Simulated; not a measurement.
# The valence band of HfO2 as photoemission sees it, part 2 of 2

Wanted: projected DOS of HfO2, weighted into photoemission and X-ray emission spectra, at several levels of theory.

DFT, PBEsol, plane-wave PAW, default files, scalar-relativistic (the session's first sound run).

So far. Step 2 (Self-consistent run, DOS and bands): At this level the gap is 4.05 eV on the path. Step 4 (With LDA): At this level the gap is 3.96 eV on the path.

### Step 5. With RPBE

This step: DFT, RPBE, plane-wave PAW, default files, scalar-relativistic.

The run is repeated with RPBE on the same cell, to see how much the levels hang on the functional.

input.yaml

```yaml
crystal:
  lattice:
    - [5.118, 0.0, 0.0]
    - [0.0, 5.1857, 0.0]
    - [-0.8586630598, 0.0, 5.2138671406]
  atoms:
    - { symbol: Hf, position: [0.2755, 0.4603, 0.708] }
    - { symbol: Hf, position: [0.7245, 0.9603, 0.792] }
    - { symbol: Hf, position: [0.7245, 0.5397, 0.292] }
    - { symbol: Hf, position: [0.2755, 0.0397, 0.208] }
    - { symbol: O, position: [0.0742, 0.1684, 0.8467] }
    - { symbol: O, position: [0.9258, 0.6684, 0.6533] }
    - { symbol: O, position: [0.9258, 0.8316, 0.1533] }
    - { symbol: O, position: [0.0742, 0.3316, 0.3467] }
    - { symbol: O, position: [0.4487, 0.7419, 0.9801] }
    - { symbol: O, position: [0.5513, 0.2419, 0.5199] }
    - { symbol: O, position: [0.5513, 0.2581, 0.0199] }
    - { symbol: O, position: [0.4487, 0.7581, 0.4801] }
kpoints:
  mp_grid: { grid: [6, 4, 4] }
  band_path:
    path:
      - [0.0, 0.0, 0.0]
      - [0.0, 0.5, 0.0]
      - [0.0, 0.5, 0.5]
      - [0.0, 0.0, 0.5]
      - [0.0, 0.0, 0.0]
      - [-0.5, 0.0, 0.5]
      - [-0.5, 0.5, 0.5]
      - [0.0, 0.5, 0.0]
      - [-0.5, 0.5, 0.0]
      - [-0.5, 0.0, 0.0]
    npoints: 10
scf:
  occupations: { method: fermi_dirac, width: 0.02 }
  n_extra_bands: 28
hamiltonian:
  xc: rpbe
  pseudopotentials: { kind: paw }
output:
  forces: true
  stress: true
  dos:
    projected: true
    de: 0.05
    e_range: [-30, 12]
    nscf_kmesh: { grid: [8, 8, 8] }
  fatbands: true
```

Command:

```sh
$ dft run input.yaml --threads 4 --pin off --max-ram 8192MiB --backend cpu --events-out ev --progress --plain --runs-dir out
```

Wall time 67 s (4 threads of Arm Neoverse V2, shared host); peak memory 1.4 GiB; 4.4 min of CPU time.

Numbers from this step:

```
free energy                                    : -67509.7262 eV
Fermi energy                                   : 16.39 eV
pressure                                       : 10.73 GPa
gap on the k-mesh                              : 4.242 eV
share of occupied states in no projected shell : 0.0029 of the occupied states in the window
gap on the path                                : 4.242 eV
least direct gap on the path                   : 4.333 eV
```

Electronic bands along the path, in eV, zero at the valence-band maximum; v1 is the highest filled band, c1 the lowest empty one:

| point | v4 | v3 | v2 | v1 | c1 | c2 | c3 | c4 |
| --- | --- | --- | --- | --- | --- | --- | --- | --- |
| Γ | -0.49 | -0.47 | -0.14 | 0.00 | 4.70 | 5.22 | 5.41 | 5.62 |
| halfway | -0.82 | -0.78 | -0.22 | -0.21 | 5.15 | 5.28 | 5.35 | 5.55 |
| Z | -0.78 | -0.78 | -0.40 | -0.40 | 5.22 | 5.22 | 5.70 | 5.70 |
| halfway | -0.75 | -0.75 | -0.50 | -0.50 | 5.18 | 5.18 | 5.44 | 5.44 |
| D | -0.89 | -0.89 | -0.59 | -0.59 | 5.10 | 5.10 | 5.27 | 5.27 |
| halfway | -0.76 | -0.76 | -0.57 | -0.57 | 4.99 | 4.99 | 5.43 | 5.43 |
| B | -0.78 | -0.78 | -0.46 | -0.46 | 4.92 | 4.92 | 5.34 | 5.34 |
| halfway | -0.76 | -0.55 | -0.31 | -0.21 | 4.78 | 5.11 | 5.22 | 5.65 |
| Γ | -0.49 | -0.47 | -0.14 | 0.00 | 4.70 | 5.22 | 5.41 | 5.62 |
| halfway | -0.80 | -0.65 | -0.47 | -0.15 | 4.83 | 4.90 | 5.30 | 5.56 |
| A | -0.92 | -0.92 | -0.49 | -0.49 | 4.56 | 4.56 | 5.66 | 5.66 |
| halfway | -0.80 | -0.80 | -0.61 | -0.61 | 4.60 | 4.60 | 5.56 | 5.56 |
| E | -0.99 | -0.99 | -0.70 | -0.70 | 4.74 | 4.74 | 5.43 | 5.43 |
| halfway | -0.96 | -0.96 | -0.60 | -0.60 | 4.94 | 4.94 | 5.58 | 5.58 |
| Z | -0.78 | -0.78 | -0.40 | -0.40 | 5.22 | 5.22 | 5.70 | 5.70 |
| halfway | -0.78 | -0.78 | -0.61 | -0.61 | 5.02 | 5.02 | 5.54 | 5.54 |
| C2 | -0.85 | -0.85 | -0.56 | -0.56 | 4.95 | 4.95 | 5.41 | 5.41 |
| halfway | -0.85 | -0.61 | -0.59 | -0.33 | 4.55 | 4.90 | 5.40 | 5.60 |
| Y2 | -0.65 | -0.53 | -0.46 | -0.09 | 4.24 | 5.28 | 5.36 | 5.40 |

Of the projections kept (Hf s, Hf d, Hf f, O p, not projected), the largest for each band there; the rest of the weight can lie on other orbitals:

| point | v4 | v3 | v2 | v1 | c1 | c2 | c3 | c4 |
| --- | --- | --- | --- | --- | --- | --- | --- | --- |
| Γ | O p 0.92 | O p 0.95 | O p 0.96 | O p 0.99 | Hf d 0.82 | Hf d 0.95 | Hf d 0.81 | Hf d 0.83 |
| Z | O p 0.89 | O p 0.89 | O p 0.95 | O p 0.95 | Hf d 0.74 | Hf d 0.74 | Hf d 0.86 | Hf d 0.86 |
| D | O p 0.94 | O p 0.94 | O p 0.93 | O p 0.93 | Hf d 0.87 | Hf d 0.87 | Hf d 0.90 | Hf d 0.90 |
| B | O p 0.94 | O p 0.94 | O p 0.95 | O p 0.95 | Hf d 0.81 | Hf d 0.81 | Hf d 0.94 | Hf d 0.94 |
| Γ | O p 0.92 | O p 0.95 | O p 0.96 | O p 0.99 | Hf d 0.82 | Hf d 0.95 | Hf d 0.81 | Hf d 0.83 |
| A | O p 0.93 | O p 0.93 | O p 0.95 | O p 0.95 | Hf d 0.88 | Hf d 0.88 | Hf d 0.80 | Hf d 0.80 |

The DOS has structure finer than the step of the table below, so its rows give means over 2 eV, whole bins alone (the curve runs from -19.6 to 12.7 eV). Peaks (eV: height): total -10.2: 469; Hf 4f -10.2: 467; O 2p -4.2: 10.1, -2.6: 8.28, -1.5: 13.2, -0.8: 13.7; Hf 5d 5.6: 7.89, 5.9: 8.52, 6.4: 8.50, 6.8: 6.77; Hf 6s -17.3: 0.738, 10.2: 0.663, 11.2: 1.07, 11.9: 0.931.

* holds the states left over by the projection beside any projected weight of its own. The DOS by E, zero at the valence-band maximum; means over each step; values in states/eV/cell:

| E (eV) | total | Hf 4f | O 2p | Hf 5d | Hf 6s | Hf 6p* | O 2s |
| --- | --- | --- | --- | --- | --- | --- | --- |
| -18 | 1.46 | 0.00293 | 0.00789 | 0.107 | 0.263 | 0.0319 | 1.04 |
| -16 | 6.54 | 0.0434 | 0.0160 | 0.783 | 0.164 | 0.189 | 5.34 |
| -14 | 0 | 0 | 0 | 0 | 0 | 0 | 0 |
| -12 | 0 | 0 | 0 | 0 | 0 | 0 | 0 |
| -10 | 28.0 | 27.8 | 0.0993 | 0.0156 | 0.00522 | 0.00312 | 0.0307 |
| -8 | 0 | 0 | 0 | 0 | 0 | 0 | 0 |
| -6 | 0.447 | 0.00133 | 0.303 | 0.102 | 0.0349 | 0.00326 | 0.00302 |
| -4 | 8.89 | 0.0304 | 6.45 | 1.95 | 0.253 | 0.126 | 0.0829 |
| -2 | 10.3 | 0.0509 | 8.74 | 1.13 | 0.127 | 0.172 | 0.0944 |
| 0 | 4.35 | 0.0178 | 4.06 | 0.182 | 0.0122 | 0.0690 | 0.0126 |
| 2 | 0 | 0 | 0 | 0 | 0 | 0 | 0 |
| 4 | 1.30 | 0 | 0.144 | 1.09 | 0.0293 | 0.0255 | 0.00980 |
| 6 | 7.97 | 0.00183 | 0.941 | 6.39 | 0.163 | 0.244 | 0.223 |
| 8 | 6.09 | 0.00139 | 0.857 | 3.97 | 0.372 | 0.337 | 0.550 |
| 10 | 5.76 | 0.00153 | 1.24 | 3.28 | 0.515 | 0.456 | 0.276 |

This run's widths, added to any smearing of the DOS itself: Gaussian 0.6 eV, Lorentzian 0.2 eV. Intensity against binding energy, zero at the valence-band maximum; values in % of the maximum within 13 eV:

| binding energy (eV) | 21.2 eV | 100 eV | 1486.7 eV | 5414.7 eV | 8047.8 eV |
| --- | --- | --- | --- | --- | --- |
| -1 | 1.98 | 0.225 | 0.0308 | 0.0469 | 0.0598 |
| 0 | 20.9 | 2.29 | 0.0976 | 0.182 | 0.252 |
| 1 | 99.0 | 10.4 | 0.432 | 1.05 | 1.56 |
| 2 | 85.3 | 8.26 | 0.493 | 1.46 | 2.23 |
| 3 | 70.3 | 6.39 | 0.484 | 1.55 | 2.38 |
| 4 | 90.6 | 7.20 | 0.701 | 2.55 | 3.96 |
| 5 | 39.2 | 3.20 | 0.383 | 1.24 | 1.95 |
| 6 | 2.79 | 0.390 | 0.178 | 0.235 | 0.281 |
| 7 | 1.01 | 0.365 | 0.284 | 0.304 | 0.320 |
| 8 | 0.574 | 0.657 | 0.608 | 0.620 | 0.630 |
| 9 | 0.379 | 2.40 | 2.37 | 2.38 | 2.39 |
| 10 | - | 84.4 | 84.4 | 84.4 | 84.4 |
| 11 | - | 6.45 | 6.43 | 6.44 | 6.45 |
| 12 | - | 0.901 | 0.875 | 0.887 | 0.897 |
| 13 | - | 0.390 | 0.358 | 0.376 | 0.390 |
| 14 | - | 0.257 | 0.204 | 0.238 | 0.266 |
| 15 | - | 0.326 | 0.169 | 0.278 | 0.368 |
| 16 | - | 5.57 | 1.46 | 4.36 | 6.71 |
| 17 | - | 4.55 | 1.20 | 3.85 | 6.07 |
| 18 | - | 0.673 | 0.197 | 0.584 | 0.960 |
| 19 | - | 0.111 | 0.0533 | 0.0954 | 0.132 |

Spectra as before, but with a recipe of its own (widths, and in some runs the light), which changes peak heights and what is resolved: Gaussian 0.6 eV, Lorentzian 0.2 eV plus 0 times the binding energy, unpolarised light, analyser at 45°, Fermi edge at 300 K; some photon energies differ too.

Side by side:

| quantity | this run | base run | difference |
| --- | --- | --- | --- |
| gap on the path (eV) | 4.2417 | 4.0451 | 0.197 |
| least direct gap on the path (eV) | 4.3329 | 4.141 | 0.192 |
| gap on the k-mesh (eV) | 4.2417 | 4.0451 | 0.197 |

One result that differs is the gap on the k-mesh, 4.24 eV against 4.05 eV.

At this level the gap is 4.24 eV on the path.

### Step 6. Other settings: basis.xc_grid = 4 and crystal.symmetry = {"detect": false}

This step: DFT, PBEsol, plane-wave PAW, default files, scalar-relativistic; changed: basis.xc_grid = 4, crystal.symmetry = {"detect": false}.

Some settings are changed to see whether the read-outs move.

Changes to input.yaml since step 5:

```diff
@@ -18,17 +18,5 @@
     - { symbol: O, position: [0.4487, 0.7581, 0.4801] }
+  symmetry: { detect: false }
 kpoints:
   mp_grid: { grid: [6, 4, 4] }
-  band_path:
-    path:
-      - [0.0, 0.0, 0.0]
-      - [0.0, 0.5, 0.0]
-      - [0.0, 0.5, 0.5]
-      - [0.0, 0.0, 0.5]
-      - [0.0, 0.0, 0.0]
-      - [-0.5, 0.0, 0.5]
-      - [-0.5, 0.5, 0.5]
-      - [0.0, 0.5, 0.0]
-      - [-0.5, 0.5, 0.0]
-      - [-0.5, 0.0, 0.0]
-    npoints: 10
 scf:
@@ -37,3 +25,3 @@
 hamiltonian:
-  xc: rpbe
+  xc: pbesol
   pseudopotentials: { kind: paw }
@@ -47,2 +35,3 @@
     nscf_kmesh: { grid: [8, 8, 8] }
-  fatbands: true
+basis:
+  xc_grid: 4
```

Elapsed: 2.6 min, on 4 threads; peak memory 2 GiB.

A gap read on the k-mesh alone can miss the band edges.

Numbers from this step:

| Property | Result |
| --- | --- |
| free energy | -66901.1142 eV |
| Fermi energy | 15.99 eV |
| symmetry operations | 1 |
| pressure | -1.616 GPa |
| gap on the k-mesh | 4.045 eV |
| share of occupied states in no projected shell | 0.003 of the occupied states in the window |

Maxima picked by a test of local sharpness, so broad peaks and shoulders can be missing; peaks within 0.45 eV of a curve's cut are left out. Valence peaks, by row:

| photon energy (eV) | binding energy (eV) | height (% of the maximum within 13 eV) | main shell | its share (%) |
| --- | --- | --- | --- | --- |
| 21.2 | 4.268 | 100 | O 2p | 63.03 |
| 21.2 | 3.618 | 74.65 | O 2p | 70.23 |
| 21.2 | 3.268 | 63.69 | O 2p | 74.36 |
| 21.2 | 2.718 | 72.04 | O 2p | 77.94 |
| 21.2 | 2.018 | 80.88 | O 2p | 81.02 |
| 21.2 | 1.518 | 99.64 | O 2p | 85.2 |
| 21.2 | 1.268 | 92.41 | O 2p | 87.34 |
| 21.2 | 0.9683 | 99.58 | O 2p | 90.72 |
| 21.2 | 0.8183 | 99.86 | O 2p | 91.9 |
| 40.8 | 16.52 | 35.66 | O 2s | 66.56 |
| 40.8 | 15.97 | 47.55 | O 2s | 74.49 |
| 40.8 | 10.07 | 98.36 | Hf 4f | 92.1 |
| 40.8 | 4.268 | 82.52 | O 2p | 80.21 |
| 40.8 | 4.068 | 78.37 | O 2p | 81.28 |
| 40.8 | 3.618 | 64.95 | O 2p | 84.76 |
| 40.8 | 3.268 | 57.11 | O 2p | 87.07 |
| 40.8 | 2.718 | 66.15 | O 2p | 89.13 |
| 40.8 | 2.018 | 75.77 | O 2p | 90.81 |
| 40.8 | 1.518 | 95.76 | O 2p | 93.08 |
| 40.8 | 1.218 | 90.15 | O 2p | 94.32 |
| 40.8 | 0.9683 | 99 | O 2p | 95.82 |
| 40.8 | 0.8183 | 100 | O 2p | 96.37 |
| 1487 | 10.07 | 100 | Hf 4f | 99.97 |
| 8048 | 16.52 | 4.527 | O 2s | 72.91 |
| 8048 | 15.97 | 6.225 | O 2s | 79.1 |
| 8048 | 10.07 | 100 | Hf 4f | 99.84 |

Spectra as before, but with a recipe of its own (widths, and in some runs the light), which changes peak heights and what is resolved: Gaussian 0.15 eV, Lorentzian 0.05 eV plus 0 times the binding energy, unpolarised light, analyser at 60°, Fermi edge at 300 K; some photon energies differ too.

The two runs compared:

| quantity | this run | base run | difference |
| --- | --- | --- | --- |
| gap on the k-mesh (eV) | 4.0451 | 4.0451 | 4.2e-7 |

The gap on the k-mesh moves by 0.00 eV at most against the base run, and the converged energy is the same to the last digits.

### Step 7. Outcome

| Property | Result |
| --- | --- |
| least gap on the mesh and the path | 4.05 eV |
| strongest listed peak within 13 eV of the zero, at 1486.7 eV | 10.1 eV binding, mostly Hf 4f |
| strongest listed peak within 13 eV of the zero, at 21.2 eV | 0.9 eV binding, mostly O 2p |
| Hf 5d centre of the filled part | -6.04 eV (2.2 states an atom) |
| Hf 4f centre of the filled part | -10.07 eV (14.0 states an atom) |
| PBEsol (66 s on 4 threads) | gap 4.05 eV, highest Al Kα peak within 13 eV at 10.1 eV (Hf 4f) |
| LDA (67 s on 4 threads) | gap 3.96 eV, highest Al Kα peak within 13 eV at 10.2 eV (Hf 4f) |
| RPBE (67 s on 4 threads) | gap 4.24 eV, highest Al Kα peak within 13 eV at 10.2 eV (Hf 4f) |
| other settings (2.6 min on 4 threads) | gap 4.05 eV, highest Al Kα peak within 13 eV at 10.1 eV (Hf 4f) |

What this shows: HfO2 is an insulator or semiconductor at the base level (gap 4.05 eV), and its valence spectrum changes with photon energy as the shells' cross sections do. At 21.2 eV the valence spectrum has its highest listed peaks within 8.65 eV at 0.9 eV (O 2p), 1.5 eV (O 2p), 2.7 eV (O 2p) and 4.2 eV (O 2p). At 1486.7 eV the valence spectrum has its highest listed peak within 13 eV at 10.1 eV (Hf 4f). The shell named is the one with most of the intensity, cross sections included, not always the one with most states there. With LDA, the gap on the path moves from 4.05 to 3.96 eV. With RPBE, the gap on the path moves from 4.05 to 4.24 eV. At 21.2 eV the area is led by O 2p (78 %), at 5950 eV by Hf 4f (81 %), a shell that the model's window at 21.2 eV leaves out. Kohn–Sham levels aren't quasiparticle energies, so peak positions are approximate. Semilocal functionals underbind filled localised shells, so the Hf 4f peak should lie deeper in a measurement, and spin–orbit coupling splits d and f lines of heavy atoms. Each run has its own recipe for the spectra (widths, photon energies, in some runs the light), so peak heights and places can differ between runs for that reason too. Semilocal Kohn–Sham gaps are too small as a rule. Spin–orbit coupling is left out, which matters for the heavy atoms here.

[Logs are printed without paths, hosts, clocks, repeated set-up lines and the standing remarks that a program may print on its own settings, such as how far it seeks lower states.]

[Hosts, paths, dates, database ids (printed as entryN), source tags and the programs' standing remarks are cut or masked in the printed files.]

[Maps of the electrostatic potential energy from the program leave out the sawtooth potential of an applied field or a dipole correction, so their vacuum need not be flat; work functions include it.]

[Peak lists hold at most the 14 tallest peaks of each spectrum; further lines can be left out.]
